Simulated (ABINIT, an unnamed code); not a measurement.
Consider SiC (Moissanite 3C), space group F-43m.

Symmetry: F-43m, No. 216, cubic system. The conventional cell has a = 4.326 Å, b = 4.326 Å, c = 4.326 Å, α = 90.00°, β = 90.00°, γ = 90.00°. Si has 4 C at 1.87 Å nearest. Nearest to C lie 4 Si at 1.87 Å. Farther neighbours are not listed.

```xyz
2
Lattice="0.0000 2.1628 2.1628 2.1628 0.0000 2.1628 2.1628 2.1628 0.0000" Properties=species:S:1:pos:R:3 pbc="T T T"
Si    0.0000    0.0000    0.0000
C     1.0814    1.0814    1.0814
```

Method: DFT LDA, scalar-relativistic, plane waves, PseudoDojo norm-conserving pseudopotentials (unnamed code). Settings: cutoff 1006.82 eV, 12×12×12 k-mesh, fixed occupations.

**Question.** Give the static dielectric tensor (ions relaxed, fixed cell) at this level of theory.

Cubic symmetry reduces a second-rank tensor to one number. Polar modes add to the electronic screening, so the static value lies above ε∞ (6.87 on average), here by 3.36. The static dielectric tensor (ions relaxed, fixed cell) is isotropic, 10.23.

Static dielectric tensor (ions relaxed, fixed cell):

```
10.23  0.00  0.00
 0.00 10.23  0.00
 0.00  0.00 10.23
```

Run time: 46 s on 8 threads of Arm Neoverse N1, shared host (unnamed code, DFPT phonons and Raman tensors, LDA, SiC, 2 atoms, k-mesh 12×12×12, cutoff 1006.8 eV).

[Host names and launcher messages were left out of these logs when they were recorded.]

[Logs are printed without paths, hosts, clocks, repeated set-up lines and the standing remarks that a program may print on its own settings, such as how far it seeks lower states.]

[Hosts, paths, dates, database ids (printed as entryN), source tags and the programs' standing remarks are cut or masked in the printed files.]
